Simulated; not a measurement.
# CsSnI3 (Pm-3m): following an unstable mode, part 2 of 3

Wanted: the energy along a soft mode of CsSnI3 (Pm-3m) and the structure at the end.

DFT PBEsol, scalar-relativistic, plane waves, PAW; PAW set soft_1.

So far, highest frequency on the path or at a solved wavevector (cm⁻¹): step 2 (phonons on a q mesh) 124. Also lowest frequency on the path (cm⁻¹): step 2 -20.4.

The database entry behind the starting cell lists a temperature of 500 K, so it need not match the best structure at ambient conditions.

## 4. The mode frozen in, largest atomic shift 0.6 Å

The atoms are moved along the unstable eigenvector, the largest shift by 0.6 Å, with the cell fixed.

input.yaml

```yaml
crystal:
  lattice:
    - [-6.136567928, 0.0, 0.0]
    - [0.0, -6.136567928, -6.136567928]
    - [0.0, -6.136567928, 6.136567928]
  atoms:
    - { symbol: Cs, position: [0.0, 0.5, 0.5] }
    - { symbol: Cs, position: [0.0, 0.0, 0.0] }
    - { symbol: Sn, position: [0.5, 0.0, 0.5] }
    - { symbol: Sn, position: [0.5, 0.5, 0.0] }
    - { symbol: I, position: [0.0, 0.0, 0.5] }
    - { symbol: I, position: [0.0, 0.5, 0.0] }
    - { symbol: I, position: [0.5, 0.2988872613, 0.7011127387] }
    - { symbol: I, position: [0.5, 0.7011127387, 0.2988872613] }
    - { symbol: I, position: [0.5, 0.7988872613, 0.7988872613] }
    - { symbol: I, position: [0.5, 0.2011127387, 0.2011127387] }
kpoints:
  mp_grid: { grid: [6, 4, 4] }
hamiltonian:
  xc: pbesol
  pseudopotentials: { kind: paw, paw: { folder: soft_1 }, xc_functional: pbe }
scf:
  occupations: { method: gaussian, width: 0.01 }
output:
  forces: true
  stress: true
  eigenvalues: true
```

The run is started by

```sh
$ dft run input.yaml --threads 4 --pin off --max-ram 10240MiB --backend cpu --events-out ev --progress --plain --runs-dir out
```

Numbers of over 12 decimals in the logs are rounded to 6 here.

The log of the run:

```text
[...]
Crystal: 10 atoms, lattice volume = 462.175 Å³
Basis set: ecut = 420 eV, 9053 PW (Γ), exchange–correlation on 90×120×120 points (8 copies of the dense FFT grid, shifted against one another)
Bands: 89, of which v1, the nominal top of the filled ones, is band 74 counted from 1 (73 counted from 0)
Symmetry: 16 space group operations
[...]
k-points: 24 of 96
[...]
k-point 0: bands = [... 70 lower, 3.3942, 3.3942, 3.5698, 4.5898, 6.3817, 6.3817, 7.7829, 8.5992, ... 8 higher]
  k-point 1: bands = [... 70 lower, 3.2539, 3.3904, 3.6083, 4.0791, 6.8275, 7.0395, 8.0960, 8.7906, ... 8 higher]
  k-point 2: bands = [... 70 lower, 3.3010, 3.3010, 3.6065, 3.6065, 7.8709, 7.8709, 8.1715, 8.1715, ... 8 higher]
  k-point 23: bands = [... 70 lower, 3.6847, 3.6847, 4.6772, 4.6772, 6.2732, 6.2732, 6.2864, 6.2864, ... 8 higher]
[key lines of the parts left out:]
SCF converged after 9 iterations
Free energy (F): -67675.191484 eV
Fermi energy:    5.648827 eV
P = ⅓ Tr σ = -0.2420 GPa (-2.420 kbar)
```

Run time: 16 s. Hardware: 4 threads of Arm Neoverse V2, shared host; peak memory 1.5 GiB; 63 s of CPU time.

Numbers from this step:

| Property | Result |
| --- | --- |
| pressure | -0.2420 GPa |
| gap on the k-mesh | 0.4160 eV |
| energy from the undistorted cell | -5.175 meV/atom |

The energy, extrapolated to zero smearing, is -5.17 meV/atom against the undistorted cell.

The run ends at a pressure of -0.24 GPa, with forces up to 0.018 eV/Å.

## 5. Energy along the mode, all amplitudes (two of the runs are shown above)

An imaginary frequency means negative curvature, so the energy should fall and then rise again as anharmonic terms take over.

Numbers from this step:

```yaml
depth_at_the_lowest_point_sampled: 5.175 meV/atom
largest_atomic_shift_at_that_point: 0.6 Å
```

Energy from the parent against largest atomic shift:

```csv
largest atomic shift (Å),energy from the parent (meV/atom)
0.000,0
0.040,-0.057
0.080,-0.226
0.140,-0.676
0.220,-1.58
0.320,-3.01
0.450,-4.74
0.600,-5.17
```

Displacement at unit largest shift by atom:

```csv
atom,x (Å),y (Å),z (Å),size
Cs1,0.00,0.00,0.00,0.00
Cs2,0.00,0.00,0.00,0.00
Sn3,0.00,0.00,0.00,0.00
Sn4,0.00,0.00,0.00,0.00
I5,0.00,0.00,0.00,0.00
I6,0.00,0.00,0.00,0.00
I7,0.00,0.00,-1.00,1.00
I8,0.00,0.00,1.00,1.00
I9,0.00,-1.00,0.00,1.00
I10,0.00,1.00,0.00,1.00
```

The lowest of the steps tried is the last one, at 0.6 Å, 5.17 meV/atom below the parent; the bottom of the well need not coincide with a step.

## 6. Relaxing from the distorted cell

Starting from the lowest point found, all atoms and the cell are let go, so that strain and other modes of the same symmetry can join in.

Changes to input.yaml since step 4:

```diff
@@ -27 +27,6 @@
   eigenvalues: true
+relax:
+  adjacent_minimum: "off"
+  f_tol: 0.002
+  max_steps: 120
+  cell: { stress_tol: 0.03 }
```

The log of the run:

```text
[...]
Crystal: 10 atoms, lattice volume = 462.175 Å³
Basis set: ecut = 420 eV, 9053 PW (Γ), exchange–correlation on 90×120×120 points (8 copies of the dense FFT grid, shifted against one another)
Bands: 89, of which v1, the nominal top of the filled ones, is band 74 counted from 1 (73 counted from 0)
Symmetry: 16 space group operations
[...]
k-points: 24 of 96
[...]
SCF iter   1: F=—  HF=-67678.315023 eV  |F-HF|=—  |Δ(HF+E_count)|=         —  Δρ=2.57e-2  dr2=7.17e0  ethr=3.10e-3  ⟨swp⟩=8.0  Hψ=9064  notcnv=0  defer=21
[...]
SCF iter   9: F=-67675.191484 eV  HF=-67675.191484 eV  |F-HF|=5.81e-8  |Δ(HF+E_count)|=   6.24e-7  Δρ=2.00e-6  dr2=3.43e-8  ethr=6.76e-11  ⟨swp⟩=18.3  Hψ=13700  notcnv=0
SCF 1 converged in 9 iterations: F = -67675.191484 eV  dr2 = 3.43e-8
[...]
relax step   1: F+E_penalty+E_count = -67675.19148392 eV  Δ(F+E_penalty+E_count) = +0.000e0 eV  max|allowed force component| = 1.763e-2 eV/Å  Δτ_max = 0.0000 Å  P = -0.242 GPa  Ω = 462.175 Å³  (9 SCF iters, dr2 threshold 1.00e-7 eV, accepted)
Crystal: 10 atoms, lattice volume = 458.402 Å³
Basis set: ecut = 420 eV, 8965 PW (Γ), exchange–correlation on 90×120×120 points (8 copies of the dense FFT grid, shifted against one another)
[...]
SCF iter   5: F=-67675.209949 eV  HF=-67675.209949 eV  |F-HF|=3.98e-8  |Δ(HF+E_count)|=   2.43e-7  Δρ=4.49e-6  dr2=1.52e-7  ethr=4.64e-10  ⟨swp⟩=11.1  Hψ=10700  notcnv=0
SCF 2 converged in 5 iterations: F = -67675.209949 eV  dr2 = 1.52e-7
[...]
relax step   2: F+E_penalty+E_count = -67675.20994939 eV  Δ(F+E_penalty+E_count) = -1.847e-2 eV  max|allowed force component| = 6.106e-4 eV/Å  Δτ_max = 0.0048 Å  P = -0.126 GPa  Ω = 458.402 Å³  energy of the carried Pulay correction = +2.271e-4 eV  (5 SCF iters, dr2 threshold 6.86e-7 eV, accepted)
Crystal: 10 atoms, lattice volume = 453.981 Å³
Basis set: ecut = 420 eV, 8893 PW (Γ), exchange–correlation on 90×120×120 points (8 copies of the dense FFT grid, shifted against one another)
[...]
SCF iter   6: F=-67675.218454 eV  HF=-67675.218454 eV  |F-HF|=1.92e-8  |Δ(HF+E_count)|=   1.56e-7  Δρ=1.97e-6  dr2=1.93e-8  ethr=1.30e-10  ⟨swp⟩=9.8  Hψ=10131  notcnv=0
SCF 3 converged in 6 iterations: F = -67675.218454 eV  dr2 = 1.93e-8
[...]
relax step   3: F+E_penalty+E_count = -67675.21845429 eV  Δ(F+E_penalty+E_count) = -8.505e-3 eV  max|allowed force component| = 1.747e-2 eV/Å  Δτ_max = 0.0215 Å  P = +0.018 GPa  Ω = 453.981 Å³  energy of the carried Pulay correction = +4.955e-4 eV  (6 SCF iters, dr2 threshold 1.92e-7 eV, accepted)
[...]
relax step   4: F+E_penalty+E_count = -67675.21956074 eV  Δ(F+E_penalty+E_count) = -1.106e-3 eV  max|allowed force component| = 1.141e-2 eV/Å  Δτ_max = 0.0208 Å  P = +0.009 GPa  Ω = 453.767 Å³  energy of the carried Pulay correction = +5.086e-4 eV  (6 SCF iters, dr2 threshold 1.91e-8 eV, accepted)
[...]
relax step   5: F+E_penalty+E_count = -67675.22022900 eV  Δ(F+E_penalty+E_count) = -6.683e-4 eV  max|allowed force component| = 2.378e-3 eV/Å  Δτ_max = 0.0248 Å  P = -0.000 GPa  Ω = 453.475 Å³  energy of the carried Pulay correction = +5.264e-4 eV  (6 SCF iters, dr2 threshold 8.13e-9 eV, accepted)
[...]
relax step   6: F+E_penalty+E_count = -67675.22028118 eV  Δ(F+E_penalty+E_count) = -5.218e-5 eV  max|allowed force component| = 2.459e-4 eV/Å  Δτ_max = 0.0085 Å  P = -0.000 GPa  Ω = 453.286 Å³  energy of the carried Pulay correction = +5.380e-4 eV  (7 SCF iters, dr2 threshold 3.54e-10 eV, accepted)
[...]
SCF iter   6: F=-67675.219730 eV  HF=-67675.219730 eV  |F-HF|=2.91e-11  |Δ(HF+E_count)|=   1.76e-9  Δρ=3.05e-8  dr2=6.62e-12  ethr=1.00e-12  ⟨swp⟩=7.0  Hψ=9685  notcnv=0
SCF 7 converged in 6 iterations: F = -67675.219730 eV  dr2 = 6.62e-12
[...]
relax step   7: F+E_penalty+E_count = -67675.21973037 eV  Δ(F+E_penalty+E_count) = +5.508e-4 eV  max|allowed force component| = 2.327e-4 eV/Å  Δτ_max = 0.0000 Å  P = +0.000 GPa  Ω = 453.286 Å³  stress off target by 5.67e-4 GPa  SCF on the basis re-selected at this cell (its energy is not comparable with the rows above)  (6 SCF iters)
basis re-selected at this cell: Δ(F+E_penalty+E_count) = +5.508e-4 eV, ΔP = +0.000 GPa vs the last step (what re-selecting the basis moved, of the pressure what is left beyond the Pulay correction that the steps carried, after the strain that the cell walked since its last selection, with what the two solves' SCF thresholds leave and, on support functions, any second-order correction that the steps lacked; it is no m [...]
SCF converged after 6 iterations
Free energy (F): -67675.219730 eV
[...]
Internal energy: -67675.219730 eV  (E = F + TS)
E sigma→0 (E₀):  -67675.219730 eV
Fermi energy:    5.800173 eV
[...]
--- Forces (eV/Å), atoms counted from 1 ---
  atom   1  Cs     0.00000000    -0.00000000     0.00000000
  atom   2  Cs     0.00000000     0.00000000     0.00000000
  atom   3  Sn     0.00000000     0.00000000     0.00000000
  atom   4  Sn    -0.00000000    -0.00000000     0.00000000
  atom   5  I      0.00000000     0.00000000     0.00000000
  atom   6  I     -0.00000000     0.00000000     0.00000000
  atom   7  I      0.00000000    -0.00000000     0.00023274
  atom   8  I     -0.00000000     0.00000000    -0.00023274
  atom   9  I      0.00000000     0.00023274     0.00000000
  atom  10  I     -0.00000000    -0.00023274    -0.00000000
  max |Σ_I F_I| component: 1.73e-18 eV/Å
--- Stress (GPa, compression-positive) ---
        0.000567      -0.000000      -0.000000
       -0.000000      -0.000164      -0.000000
       -0.000000      -0.000000      -0.000164
  P = ⅓ Tr σ = 0.0001 GPa (0.001 kbar)
--- Band table (eV; the first three rows and the last of 24) ---
  k-point 0: bands = [... 70 lower, 3.5969, 3.5969, 3.7286, 4.9087, 6.6253, 6.6253, 8.0026, 8.7417, ... 11 higher]
  k-point 1: bands = [... 70 lower, 3.4370, 3.5822, 3.8326, 4.3487, 7.0668, 7.3201, 8.3283, 8.9460, ... 11 higher]
  k-point 2: bands = [... 70 lower, 3.4443, 3.4443, 3.8579, 3.8579, 8.1191, 8.1191, 8.4756, 8.4756, ... 11 higher]
  k-point 23: bands = [... 70 lower, 3.8225, 3.8225, 4.8024, 4.8024, 6.4062, 6.4062, 6.5853, 6.5853, ... 11 higher]
--- Relaxed structure (6 steps of the walk, 6 accepted, 1 SCFs on fresh bases) ---
  F+E_penalty+E_count = -67675.21973037 eV   max|allowed force component| = 2.327e-4 eV/Å   (the final SCF, on the basis selected at the relaxed cell)
  cell:  # Å, volume = 453.2857 Å³
    - [-6.220151, 0, 0]
    - [0, -6.036296, -6.036296]
    - [0, -6.036296, 6.036296]
  atoms:
    - { symbol: Cs, position: [0, 0.5, 0.5] }
    - { symbol: Cs, position: [0, 0, 0] }
    - { symbol: Sn, position: [0.5, 0.0, 0.5] }
    - { symbol: Sn, position: [0.5, 0.5, 0.0] }
    - { symbol: I, position: [0, 0.0, 0.5] }
    - { symbol: I, position: [0, 0.5, 0.0] }
    - { symbol: I, position: [0.5, 0.305431, 0.694569] }
    - { symbol: I, position: [0.5, 0.694569, 0.305431] }
    - { symbol: I, position: [0.5, 0.805431, 0.805431] }
    - { symbol: I, position: [0.5, 0.194569, 0.194569] }
```

Wall time 1.9 min (4 threads); peak memory 1.5 GiB.

Step by step:

```csv
step,energy less that of the first step (eV),largest force component (eV/Å),pressure (GPa),volume (Å³)
1,0.0000,0.0176,-0.24,462.18
2,-0.0185,0.0006,-0.13,458.40
3,-0.0270,0.0175,0.02,453.98
4,-0.0281,0.0114,0.01,453.77
5,-0.0287,0.0024,0.00,453.47
6,-0.0288,0.0002,0.00,453.29
7*,-0.0282,0.0002,0.00,453.29
```

Relaxation steps marked * repeat the geometry before them on a plane-wave basis chosen anew for their cell, so energy and pressure can jump there.

Forces are held to the 16 operations that the run works with; a distortion that breaks them can't arise in this run.

```csv
cell as run,before,after,change
a (Å),6.137,6.220,+1.4 %
b (Å),8.678,8.537,-1.6 %
c (Å),8.678,8.537,-1.6 %
volume (Å³/atom),46.22,45.33,-1.9 %
```

The atoms that moved most (Å, as changes of fractional coordinates times the final cell):

```csv
atom,dx,dy,dz,length
I10,0.000,0.079,0.000,0.079
I7,0.000,0.000,-0.079,0.079
I9,0.000,-0.079,0.000,0.079
I8,0.000,0.000,0.079,0.079
```

This step gave:

```yaml
pressure: 7.96e-5 GPa
gap_on_the_k_mesh: 0.2837 eV
volume_per_atom: 45.33 Å³
```

The distorted start has space group P4/mbm; the relaxation ends in P4/mbm.

## 7. The new phase in its own primitive cell

The relaxed structure is symmetrised, reduced to its primitive cell and relaxed tightly, as its phonons need.

input.yaml

```yaml
crystal:
  lattice:
    - [8.5366119383, 0.0, 0.0]
    - [0.0, 8.5366119383, 0.0]
    - [0.0, 0.0, 6.2201514219]
  atoms:
    - { symbol: Cs, position: [0.5, 0.0, 0.0] }
    - { symbol: Cs, position: [0.0, 0.5, 0.0] }
    - { symbol: Sn, position: [0.0, 0.0, 0.5] }
    - { symbol: Sn, position: [0.5, 0.5, 0.5] }
    - { symbol: I, position: [0.0, 0.0, 0.0] }
    - { symbol: I, position: [0.5, 0.5, 0.0] }
    - { symbol: I, position: [0.3054310429, 0.1945689571, 0.5] }
    - { symbol: I, position: [0.6945689571, 0.8054310429, 0.5] }
    - { symbol: I, position: [0.8054310429, 0.3054310429, 0.5] }
    - { symbol: I, position: [0.1945689571, 0.6945689571, 0.5] }
kpoints:
  mp_grid: { grid: [4, 4, 6] }
hamiltonian:
  xc: pbesol
  pseudopotentials: { kind: paw, paw: { folder: soft_1 }, xc_functional: pbe }
scf:
  occupations: { method: fixed }
output:
  forces: true
  stress: true
  eigenvalues: true
relax:
  adjacent_minimum: "off"
  f_tol: 0.001
  max_steps: 60
  cell: { stress_tol: 0.01 }
```

The log of the run:

```text
[...]
Crystal: 10 atoms, lattice volume = 453.286 Å³
Basis set: ecut = 420 eV, 8869 PW (Γ), exchange–correlation on 120×120×90 points (8 copies of the dense FFT grid, shifted against one another)
Bands: 89, of which v1, the nominal top of the filled ones, is band 74 counted from 1 (73 counted from 0)
Symmetry: 16 space group operations
[...]
k-points: 24 of 96
[...]
- { symbol: Cs, position: [0.0, 0.500000, 0.0] }
    - { symbol: Sn, position: [0.0, 0.0, 0.5] }
    - { symbol: Sn, position: [0.500000, 0.500000, 0.5] }
    - { symbol: I, position: [0.0, 0.0, 0.0] }
    - { symbol: I, position: [0.500000, 0.500000, 0.0] }
    - { symbol: I, position: [0.3054310429, 0.1945689571, 0.5] }
    - { symbol: I, position: [0.694569, 0.8054310429, 0.5] }
    - { symbol: I, position: [0.8054310429, 0.3054310429, 0.5] }
    - { symbol: I, position: [0.1945689571, 0.694569, 0.5] }
[key lines of the parts left out:]
SCF converged after 7 iterations
Free energy (F): -67675.219730 eV
Fermi energy:    5.658303 eV
P = ⅓ Tr σ = 0.0001 GPa (0.001 kbar)
```

It took 43 s on 4 threads; peak memory 1.5 GiB.

Little changed from the start: no atom moved by 0.005 Å and no cell edge by 0.1 %.

Numbers from this step:

```
pressure           : 7.97e-5 GPa
direct gap on mesh : 0.2837 eV
```

The largest force component left is 0.16 meV/Å and the pressure is 0.000 GPa, within the tolerances set. The cell now holds 45.33 Å³/atom.

(Continued in part 3 of 3.)

[Logs are printed without paths, hosts, clocks, repeated set-up lines and the standing remarks that a program may print on its own settings, such as how far it seeks lower states.]

[Hosts, paths, dates, database ids (printed as entryN), source tags and the programs' standing remarks are cut or masked in the printed files.]
